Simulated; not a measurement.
# In_Si in SiO2 (P3_221), charge −1, part 2 of 2

How does the lattice of SiO2 (P3_221) respond to In_Si at charge −1, and which states lie at the filling edge? The model is a cell of 72 host atoms with 1 Si taken out and 1 In put in.

Plane-wave PAW DFT, PBEsol; relaxation and single points of a defect supercell at fixed charge in a uniform background.

So far: Set-up; Relaxing the atoms, PBEsol.

## (3) Single point

Level of this step: plane-wave PAW DFT, PBEsol; single point of a charged defect supercell on the structure relaxed with PBEsol; PAW set soft_1.

Defect states can disperse in a cell of this size, so the energy is taken again at a 2×2×2 shifted mesh, on the relaxed structure. This run also reports how far each state near the gap is spread.

The sampling is now a 2×2×2 shifted mesh.

qm1.point/input.yaml

```yaml
crystal:
  checkpoint: "../qm1.relax.run"
  host: checkpoint
total_charge: -1
basis:
  ecutwfc: 420
  xc_grid: 2
hamiltonian:
  xc: pbesol
  pseudopotentials: { kind: paw, paw: { folder: soft_1 }, xc_functional: pbe }
kpoints:
  mp_grid: { grid: [2, 2, 2], shift: [0.5, 0.5, 0.5] }
scf:
  occupations: { method: fermi_dirac, width: 0.01 }
  max_iter: 60
output:
  forces: true
  eigenvalues: true
  charged_corrections:
    epsilon: [2.49, 2.49, 2.52]
    static_epsilon: [4.63, 4.63, 4.85]
    defect_position: [0.264869, 0.264869, 0.5]
  eigenstates: { localisation: true }
  populations: true
  band_densities: [{ bands: [v1, v1] }, { bands: [c1, c1] }]
  write_density: true
  write_potential: true
  volumetric_format: npy
checkpoint:
  read: "../qm1.relax.run"
  write: "../qm1.point.run"
  compress: false
  write_wavefunctions: false
  write_every: 100000
```

Started as:

```bash
$ dft run input.yaml --threads 4 --pin off --max-ram 7536MiB --backend cpu --events-out ev --progress --plain --runs-dir out
```

Numbers of over 12 decimals in the logs are rounded to 6 here.

The log of the run:

```text
[...]
crystal.checkpoint: the structure is that of <dir>, a `relax` run, at its step 7: its result, under pbesol at a charge of -1 e; 72 atoms read, 0 with a starting moment; crystal.structure_sha256 for this input is
[...]
Crystal: 72 atoms, lattice volume = 923.038 Å³
Basis set: ecut = 420 eV, 18049 PW (Γ), exchange–correlation on 144×144×150 points (8 copies of the dense FFT grid, shifted against one another)
Bands: 269, of which v1, the nominal top of the filled ones, is band 197 counted from 1 (196 counted from 0)
Symmetry: 1 space group operations
[...]
k-points: 4 of 8 (time reversal used)
[...]
Stability of the state it starts from, as read at its close in the unpolarized treatment: not read negative (Ritz values of 1 − χ₀K, real part plus size of imaginary part, from 1.0 to 1.3, by its mixing steps under no symmetry)
[...]
iter 1 solved again at ethr=4.01e-7 eV; its pass at ethr=3.10e-3 eV (dr2=1.58e-3 eV) is discarded
[...]
SCF iter   5: F=-46812.715748 eV  HF=-46812.715748 eV  |F-HF|=1.27e-9  |Δ(HF+E_count)|=   3.67e-8  Δρ=1.83e-6  dr2=2.99e-8  ethr=2.54e-11  ⟨swp⟩=12.2  Hψ=7553  notcnv=0
SCF 1 converged in 5 iterations: F = -46812.715748 eV  dr2 = 2.99e-8
[...]
SCF converged after 5 iterations
Free energy (F): -46812.715748 eV
[...]
Internal energy: -46812.715748 eV  (E = F + TS)
E sigma→0 (E₀):  -46812.715748 eV
Fermi energy:    5.530663 eV
[...]
--- Forces (eV/Å), atoms counted from 1 ---
  atom   1  Si    -0.00017480    -0.00251251     0.00919146
  atom   2  Si    -0.00082782    -0.00206161    -0.00078129
  atom   3  Si    -0.00406694    -0.01032065    -0.00395049
  [... 1 atom left out ...]
  atom   5  O      0.00121389    -0.00288576    -0.00137756
  [... 1 atom left out ...]
  atom   7  O     -0.00574014     0.00950919     0.00850543
  [... 2 atoms left out ...]
  atom  10  Si    -0.00728663    -0.00805580     0.00429278
  atom  11  In    -0.00130034    -0.00011503     0.00120623
  [... 3 atoms left out ...]
  atom  15  O      0.01169286    -0.00094278    -0.00944970
  [... 1 atom left out ...]
  atom  17  O     -0.00335661    -0.00032027     0.00026883
  [... 3 atoms left out ...]
  atom  21  Si    -0.00486886    -0.00032565     0.00022834
  [... 1 atom left out ...]
  atom  23  O      0.00130310    -0.00095133    -0.00096762
  [... 22 atoms left out ...]
  atom  46  Si     0.00312692    -0.00307247     0.00109145
  [... 26 atoms left out ...]
  max |Σ_I F_I| component: 6.01e-5 eV/Å
[...]
F Makov-Payne    = n/a  (the rows are of the electrons' constant alone; dft place-levels tells what screens the charge)
[...]
--- Band table (eV) ---
[...]
[... further k-points left out ...]
--- Löwdin populations: 72 sites ---
  site symbol       q [e]
     0     Si      2.3015
     1     Si      2.3021
     2     Si      2.3439
  [... 1 atom left out ...]
     4      O      6.7759
  [... 1 atom left out ...]
     6      O      6.7735
  [... 2 atoms left out ...]
     9     Si      2.3439
    10     In     11.7427
  [... 3 atoms left out ...]
    14      O      6.7736
  [... 1 atom left out ...]
    16      O      6.7759
  [... 3 atoms left out ...]
    20     Si      2.3435
  [... 1 atom left out ...]
    22      O      6.7449
  [... 22 atoms left out ...]
    45     Si      2.3434
  [... 26 atoms left out ...]
  spilling = 0.013315 (of n_electrons = 394.000000)
--- Band densities, each state counted as filled ---
  window                                       electrons  max residual (eV)  cut levels
  bands: [v1, v1]                               2.000000             3.4e-9           0
  bands: [c1, c1]                               2.000000             1.7e-4           0
```

Run time: 85 s. Hardware: 4 threads of Arm Neoverse V1, shared host; peak memory 4.4 GiB.

The column dr2 measures how far the density is from self-consistency, as an energy; F and HF (Harris–Foulkes) agree once it is small.

Under PBEsol at a 2×2×2 shifted mesh the largest force component on this structure is 0.01 eV/Å.

From eigenstates.tsv, first k-point; energies on the run's zero. The participation number counts the atoms that a state is spread over, of 72; bands count from 0.

| spin | band | energy (eV) | occupation | participation | largest share on | share |
| --- | --- | --- | --- | --- | --- | --- |
| both | 191 | 2.432 | 2.00 | 15.6 | O7 | 0.14 |
| both | 192 | 2.488 | 2.00 | 12.2 | O15 | 0.15 |
| both | 193 | 2.804 | 2.00 | 8.6 | O17 | 0.20 |
| both | 194 | 2.835 | 2.00 | 7.7 | O7 | 0.22 |
| both | 195 | 2.861 | 2.00 | 7.1 | O5 | 0.27 |
| both | 196 | 2.894 | 2.00 | 7.3 | O15 | 0.23 |
| both | 197 | 8.397 | 0.00 | 11.2 | In11 | 0.23 |
| both | 198 | 9.148 | 0.00 | 52.5 | In11 | 0.06 |
| both | 199 | 9.607 | 0.00 | 58.6 | O34 | 0.03 |
| both | 200 | 9.711 | 0.00 | 51.4 | O8 | 0.04 |
| both | 201 | 10.013 | 0.00 | 51.6 | O62 | 0.04 |

Under PBEsol at the first k-point of a 2×2×2 shifted mesh, the highest filled state is spread over 7 of 72 atoms, and the lowest empty one, 5.50 eV above it, is spread over 11 of 72 atoms.

Valence electrons by atom (Löwdin), nearest atoms first, with the excess over far atoms of the same element, which can also hold differences between inequivalent host sites (the log counts sites from 0):

| atom | distance from the centre (Å) | electrons | excess |
| --- | --- | --- | --- |
| In11 | 0.18 | 11.743 | - |
| O7 | 1.90 | 6.774 | 0.029 |
| O15 | 1.91 | 6.774 | 0.029 |
| O5 | 2.10 | 6.776 | 0.031 |
| O17 | 2.11 | 6.776 | 0.031 |
| Si3 | 3.09 | 2.344 | 0.039 |
| Si10 | 3.10 | 2.344 | 0.039 |
| Si21 | 3.27 | 2.343 | 0.039 |

Smooth density of the highest filled band in the ac plane at fractional y = 0.265, through the centre, with atoms of Si and O and In within 0.45 Å of it.

Ten steps, logarithmic in the rise over the least value, from '_' (0.00 Å⁻³) to '@' (0.14 Å⁻³), each cell a mean:
```
________________________________________________________
________________________________________________________
________________________________________________________
__....______________________........____________________
::--::____..________________..::::..____________________
::--..::====--::..______________..______________________
::..--++####**++::..____________________....____________
__..==**@@@@%%**--..__......__________----::..__________
____..==##%%##++::....::::::__________--==--..__......__
....::======--::____..::----==::____........__..--==----
==__..--==::--==::__..--##@@%%++::____..______::--++%%%%
--____......==++++::__--##@@%%++::________________--****
..__________--++++::__::==++==--..________________..::::
____________..::..______........________________________
____________..::--::..__________________________________
__________::==++++--::..________________________________
________..::==++++--::__________________________________
__________..::----::..__________________________________
______________......____________________________________
________....____________________________________________
________::--::________..____________....________________
____::----....______::==--__________::::__________....__
____..----::________::==--..________....__________::--::
______..::..__________....________________________..::..
```
Columns run along a (9.9 Å), rows up along c (10.9 Å). Atoms in or near the plane, at fractional coordinates: Si at (0.01, 0.17), Si at (0.27, 0.00), O at (0.14, 0.11), O at (0.43, 0.07), Si at (0.00, 0.68), In at (0.28, 0.50), O at (0.49, 0.55), Si at (0.50, 0.17), Si at (0.77, 0.00), O at (0.93, 0.06), Si at (0.52, 0.67), Si at (0.78, 0.51), O at (0.94, 0.56).

Smooth density of the lowest empty band in the ac plane at fractional y = 0.265, through the centre, with atoms of Si and O and In within 0.45 Å of it.

Ten even steps from '_' (-0.02 Å⁻³) to '@' (0.11 Å⁻³), each cell a mean:
```
........................................................
........................................................
........................................................
........................................................
........................................................
........................................................
....::::................................................
..........::....::::::..................................
........--==::..::::::........::::....::................
........::::::--==--::::--::..::::....::............::::
....::::::------====::--@@**..::::................::----
....::--==++--____--::::==--........................::::
..::::--++**==....====::................................
..::::::--========++==--::..............................
....::::::::::::::----::::..............................
........::........::::::................................
........................................................
........................................................
........................................................
........................................................
........................................................
........::............::..........................::....
......................::::........................::::..
........................................................
```
Columns run along a (9.9 Å), rows up along c (10.9 Å). Atoms in or near the plane, at fractional coordinates: Si at (0.01, 0.17), Si at (0.27, 0.00), O at (0.14, 0.11), O at (0.43, 0.07), Si at (0.00, 0.68), In at (0.28, 0.50), O at (0.49, 0.55), Si at (0.50, 0.17), Si at (0.77, 0.00), O at (0.93, 0.06), Si at (0.52, 0.67), Si at (0.78, 0.51), O at (0.94, 0.56).

Electrostatic potential energy in the ac plane at fractional y = 0.265, through the centre, with atoms of Si and O and In within 0.45 Å of it. With pseudopotentials it is smooth inside the atoms' cores, unlike the true potential.

Ten even steps from '_' (-32 eV) to '@' (10 eV), each cell a mean:
```
@@@@@@@@%%==__::..::**%%@@@@@@@@@@@@%%++......::##%%@@@@
@@@@@@@@%%##++--==**%%@@@@@@@@@@@@@@%%##++====**%%@@@@@@
@@@@@@@@@@@@%%%%%%%%@@@@@@@@@@@@@@@@@@@@%%%%%%@@@@@@@@@@
@@@@@@@@@@@@@@@@@@@@@@@@@@@@@@@@@@@@@@@@@@@@@@@@@@@@@@@@
%%%%@@@@@@@@@@@@@@@@@@@@@@@@%%%%%%@@@@@@@@@@@@@@@@@@@@@@
****##%%@@@@@@@@@@@@@@@@@@%%##**##%%@@@@@@@@@@@@@@@@%%##
....==##@@@@@@@@@@@@@@@@%%++....--**%%@@@@@@@@@@@@%%**--
..__..**####@@@@@@@@@@%%##::..::__==####%%@@@@@@@@%%++__
__..--##++++%%@@@@@@@@@@##--......++++--==%%@@@@@@%%**::
++**##%%%%####****##%%%%++::--==**##**==++****####::..::
##@@@@@@%%**::____::****..__--%%@@@@%%##--____::--______
@@@@@@@@%%--________==##++==##@@@@@@%%++..--++__----::++
@@@@@@@@%%==______..++%%@@@@@@@@@@@@%%**::......++%%@@@@
@@@@@@@@%%##==::::++##@@@@@@@@@@@@@@@@%%##++==**%%@@@@@@
@@@@@@@@@@@@%%%%%%%%@@@@@@@@@@@@@@@@@@@@@@%%%%@@@@@@@@@@
@@@@@@@@@@@@@@@@@@@@@@@@@@@@@@@@@@@@@@@@@@@@@@@@@@@@@@@@
@@@@@@@@@@@@@@@@@@@@@@@@@@@@%%%%@@@@@@@@@@@@@@@@@@@@@@@@
****##%%@@@@@@@@@@@@@@@@%%##****%%@@@@@@@@@@@@@@@@@@%%##
....==##@@@@@@@@@@@@@@%%**--..::++%%@@@@@@@@@@@@@@%%**::
--....**%%@@@@@@@@@@@@%%==__::__::##%%@@@@@@@@@@@@%%==__
..__::==::--%%@@@@@@%%##==..____--++--==%%@@@@@@%%##==..
==++**==__..++**##%%==....--==++##++::--******##==____--
%%%%%%%%++==::....==::____++%%%%@@%%##++::....--..____==
@@@@@@@@%%==__==--..++==**%%@@@@@@@@%%--..++--..====++%%
```
Columns run along a (9.9 Å; values clipped at the 3rd and 97th percentile), rows up along c (10.9 Å). Atoms in or near the plane, at fractional coordinates: Si at (0.01, 0.17), Si at (0.27, 0.00), O at (0.14, 0.11), O at (0.43, 0.07), Si at (0.00, 0.68), In at (0.28, 0.50), O at (0.49, 0.55), Si at (0.50, 0.17), Si at (0.77, 0.00), O at (0.93, 0.06), Si at (0.52, 0.67), Si at (0.78, 0.51), O at (0.94, 0.56).

From the caveats of place-levels on the PBEsol run of this state at a 2×2×2 shifted mesh, each cut to its opening words:

- charge −1: it parts from the run at its places by a charge that spreads by about 2.7 Å along one vector (1.9 Å or more is wide), by its potential at epsilon [2.49, 2.49, [...]
- charge −1: its alignment with the host at atomic sites is doubtful: the mean over the far sites moves by -0.0659 eV from their farther parts to their nearer, more than [...]
- charge −1: its displacements don't fall off away from the defect: farther atoms stand 0.087 Å off the host's places

## (4) Outcome

| Property | Result |
| --- | --- |
| charge | −1 |
| total moment | none, the run has no spin polarisation |
| energy gained in the first finished relaxation of this state as set up | 13.39 eV, from the randomly displaced start |
| largest displacement from the ideal sites | 0.55 Å |
| neighbours of In11 | O 1.99, O 1.99, O 2.01, O 2.01, Si 3.19, Si 3.19, Si 3.21, Si 3.21 Å |
| move of In11 off its site | 0.18 Å |
| highest filled state at the first k-point | spread over 7 of 72 atoms |
| lowest empty state at the first k-point | 5.50 eV above it, spread over 11 of 72 atoms |

In words: At charge −1 the cell relaxes by 13.39 eV from its start (a figure that depends in part on that start) in its first finished relaxation; after the last one (PBEsol) atoms stand up to 0.55 Å from the ideal sites; at the first k-point the highest filled state is spread over 7 of 72 atoms and the lowest empty one lies 5.50 eV above it. place-levels (PBEsol) holds charge −1 at 0 μB, and puts (0/−1) at 0.70 eV above the valence top, with a gap of 5.72 eV. The energy fell by 13.385 eV from the randomly displaced start; against the sites as typed, O17 ends farthest off, by 0.55 Å, once the mean shift is taken out. Against a neutral run at the same places, place-levels reads the difference in charge as wide (2.71 Å where it is widest against the cell, wide from 1.88 Å); the carrier so read can be that of either run. Limits: PBEsol makes the gap too small and tends to spread out bound carriers; spin–orbit coupling, which can matter with heavy atoms, is left out.

[Logs are printed without paths, hosts, clocks, repeated set-up lines and the standing remarks that a program may print on its own settings, such as how far it seeks lower states.]

[Hosts, paths, dates, database ids (printed as entryN), source tags and the programs' standing remarks are cut or masked in the printed files.]

[A defect's name tells the site on which it was built; relaxed atoms can leave that site.]

[For some hosts the program warned that the k-mesh of the response run may be too coarse for force constants and the static dielectric constant; such warnings are not shown here.]
